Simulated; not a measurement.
# Preparing Sc2Si2O7 (C2/m) as a host crystal

Aim: the runs on the perfect crystal Sc2Si2O7 (C2/m) that a defect calculation needs first.

Method: plane-wave PAW DFT, PBEsol; relaxation of the defect-free supercell in its symmetry, in the first sound run; inputs show where later runs differ.

Most raw output is cut from this account.

### 1. The structure

The cell holds 44 atoms: 8 Sc, 8 Si and 28 O. Cell: a = 9.701 Å, b = 7.119 Å, c = 10.679 Å, α = 62.3°, β = 50.9°, γ = 77.1°.

### 2. Defect free supercell relaxed in its symmetry

This cell, the one that will hold the defects, is built from the relaxed host. Its coarser k-points can move the atoms a little, so it is relaxed from the symmetric sites, as the reference for the test of stability.

pristine.symmetric/input.yaml reads:

```yaml
crystal:
  lattice:
    - [-1.028474967, 8.4892219032, 4.5811432051]
    - [5.4509315024, 0.0, 4.5796669836]
    - [6.4794064694, 8.4892219032, -0.0014762215]
  atoms:
    - { symbol: Sc, position: [0.3452242233, 0.6547757767, 0.3452242233] }
    - { symbol: Sc, position: [0.3452242233, 0.6547757767, 0.8452242233] }
    - { symbol: Sc, position: [0.8452242233, 0.1547757767, 0.3452242233] }
    - { symbol: Sc, position: [0.8452242233, 0.1547757767, 0.8452242233] }
    - { symbol: Sc, position: [0.1547757767, 0.8452242233, 0.1547757767] }
    - { symbol: Sc, position: [0.1547757767, 0.8452242233, 0.6547757767] }
    - { symbol: Sc, position: [0.6547757767, 0.3452242233, 0.1547757767] }
    - { symbol: Sc, position: [0.6547757767, 0.3452242233, 0.6547757767] }
[... 32 atom lines left out ...]
    - { symbol: O, position: [0.1622598591, 0.5591690969, 0.3377401409] }
    - { symbol: O, position: [0.1622598591, 0.5591690969, 0.8377401409] }
    - { symbol: O, position: [0.6622598591, 0.0591690969, 0.3377401409] }
    - { symbol: O, position: [0.6622598591, 0.0591690969, 0.8377401409] }
basis:
  ecutwfc: 420
  xc_grid: 2
hamiltonian:
  xc: pbesol
kpoints:
  mp_grid: { grid: [1, 1, 1] }
scf:
  occupations: { method: fermi_dirac, width: 0.01 }
  max_iter: 100
  lower_state_search: "off"
output:
  forces: true
relax:
  f_tol: 0.015
  max_steps: 60
  escape_saddle: false
checkpoint:
  write: "../pristine.symmetric.run"
  compress: false
  write_wavefunctions: false
  write_every: 100000
```

The run is started by

```sh
> dft run input.yaml --threads 4 --pin off --max-ram 9420MiB --backend cpu --events-out ev --progress --plain --runs-dir out
```

Wall time 6.1 s (4 threads of Arm Neoverse V2, shared host); peak memory 0.66 GiB.

Relaxation path:

| step | energy less that of the first step (eV) | largest force component (eV/Å) |
| --- | --- | --- |
| 1 | 0.0000 | 0.0583 |
| 2 | -0.0030 | 0.0289 |
| 3 | -0.0037 | 0.0152 |
| 4 | -0.0038 | 0.0091 |

The run keeps the 16 symmetry operations that it works with, so distortions that break them were not tested.

First to last step the energy falls by 0.004 eV; the largest move, 0.008 Å, is that of O40 and 7 other atoms alike.

### 3. Defect free supercell relaxed from displaced atoms

This step: plane-wave PAW DFT, PBEsol; relaxation of the defect-free supercell from random displacements, a test of the host's stability.

pristine.rattled/input.yaml, as its differences from pristine.symmetric/input.yaml of step 2:

```diff
@@ -65,6 +65,6 @@
   f_tol: 0.015
-  max_steps: 60
-  escape_saddle: false
+  max_steps: 120
+  random_displacement: { amplitude: 0.06, seed: 3524 }
 checkpoint:
-  write: "../pristine.symmetric.run"
+  write: "../pristine.rattled.run"
   compress: false
```

Wall time 8.6 s (4 threads); peak memory 0.66 GiB.

Relaxation path:

| step | energy less that of the first step (eV) | largest force component (eV/Å) |
| --- | --- | --- |
| 1 | 0.0000 | 3.1459 |
| 2 | -1.1138 | 2.0120 |
| 3 | -1.7313 | 0.0564 |
| 4 | -1.7313 | 0.0565 |
| 5 | -1.7345 | 0.0082 |

The relaxation ends 39 meV an atom lower than the displaced start, with a largest force component of 0.0082 eV/Å.

### 4. Host on a dense mesh

This step: plane-wave PAW DFT, PBEsol; single point of the defect-free host, a test of the k-point sampling.

System of this step: Sc2Si2O7 (C2/m). Symmetry: C2/m, No. 12, monoclinic system. The conventional cell has a = 6.479 Å, b = 8.489 Å, c = 4.695 Å, α = 90.00°, β = 102.67°, γ = 90.00°. Sc has 6 O at 2.07 to 2.17 Å nearest. Nearest to Si lie 4 O at 1.62 to 1.64 Å. Nearest to O lie 1 Si at 1.64 Å and 2 Sc at 2.07 to 2.17 Å. Nearest to O lie 2 Si at 1.62 Å. O has 1 Si at 1.64 Å and 2 Sc at 2.09 Å nearest. Farther neighbours and most contacts between anions are not listed.

dense/input.yaml reads:

```yaml
crystal:
  lattice:
    - [3.2397032347, -4.2446109516, -0.0007381108]
    - [3.2397032347, 4.2446109516, -0.0007381108]
    - [-1.028474967, 0.0, 4.5811432051]
  atoms:
    - { symbol: Sc, position: [0.3095515533, 0.6904484467, 0.0] }
    - { symbol: Sc, position: [0.6904484467, 0.3095515533, 0.0] }
    - { symbol: Si, position: [0.2260982336, 0.2260982336, 0.4072797175] }
    - { symbol: Si, position: [0.7739017664, 0.7739017664, 0.5927202825] }
    - { symbol: O, position: [0.9223968339, 0.604757542, 0.7881399163] }
    - { symbol: O, position: [0.395242458, 0.0776031661, 0.2118600837] }
    - { symbol: O, position: [0.0776031661, 0.395242458, 0.2118600837] }
    - { symbol: O, position: [0.604757542, 0.9223968339, 0.7881399163] }
    - { symbol: O, position: [0.0, 0.0, 0.5] }
    - { symbol: O, position: [0.6030907622, 0.6030907622, 0.2785710441] }
    - { symbol: O, position: [0.3969092378, 0.3969092378, 0.7214289559] }
basis:
  ecutwfc: 420
  xc_grid: 2
hamiltonian:
  xc: pbesol
kpoints:
  mp_grid: { grid: [6, 6, 6] }
scf:
  occupations: { method: fermi_dirac, width: 0.01 }
  max_iter: 100
  lower_state_search: "off"
checkpoint:
  write: "../dense.run"
  compress: false
  write_wavefunctions: false
  write_every: 100000
```

It took 4.6 s on 4 threads; peak memory 0.63 GiB.

### 5. Defect free supercell at the zone centre

The supercell is run at the zone centre, to see how far that sampling misses the dense mesh.

System of this step: Sc2Si2O7 (C2/m). The cell holds 44 atoms: 8 Sc, 8 Si and 28 O. Its edges and angles: a = 9.701 Å, b = 7.119 Å, c = 10.679 Å, α = 62.3°, β = 50.9°, γ = 77.1°.

pristine.sampling_gamma/input.yaml, as its differences from pristine.rattled/input.yaml of step 3:

```diff
@@ -61,10 +61,4 @@
   lower_state_search: "off"
-output:
-  forces: true
-relax:
-  f_tol: 0.015
-  max_steps: 120
-  random_displacement: { amplitude: 0.06, seed: 3524 }
 checkpoint:
-  write: "../pristine.rattled.run"
+  write: "../pristine.sampling_gamma.run"
   compress: false
```

Wall time 1.9 s (4 threads); peak memory 0.65 GiB; 6.9 s of CPU time.

### 6. Summary of results

```json
{
  "supercell relaxed in its symmetry less the displaced and relaxed one": "0.000 eV",
  "energy an atom at the zone centre alone less that on the dense mesh": "0.007 eV"
}
```

Step 3: The energy fell by 1.734 eV from the randomly displaced start; against the sites as typed, O41 ends farthest off, by 0.01 Å, once the mean shift is taken out. The displaced cell ends within 0.01 eV of the symmetric one relaxed in its symmetry, so no lower structure shows in this supercell. All at zero temperature.

[Logs are printed without paths, hosts, clocks, repeated set-up lines and the standing remarks that a program may print on its own settings, such as how far it seeks lower states.]

[Hosts, paths, dates, database ids (printed as entryN), source tags and the programs' standing remarks are cut or masked in the printed files.]

[Runs of the host that timed out are not shown.]

[For some hosts the program warned that the k-mesh of the response run may be too coarse for force constants and the static dielectric constant; such warnings are not always shown.]
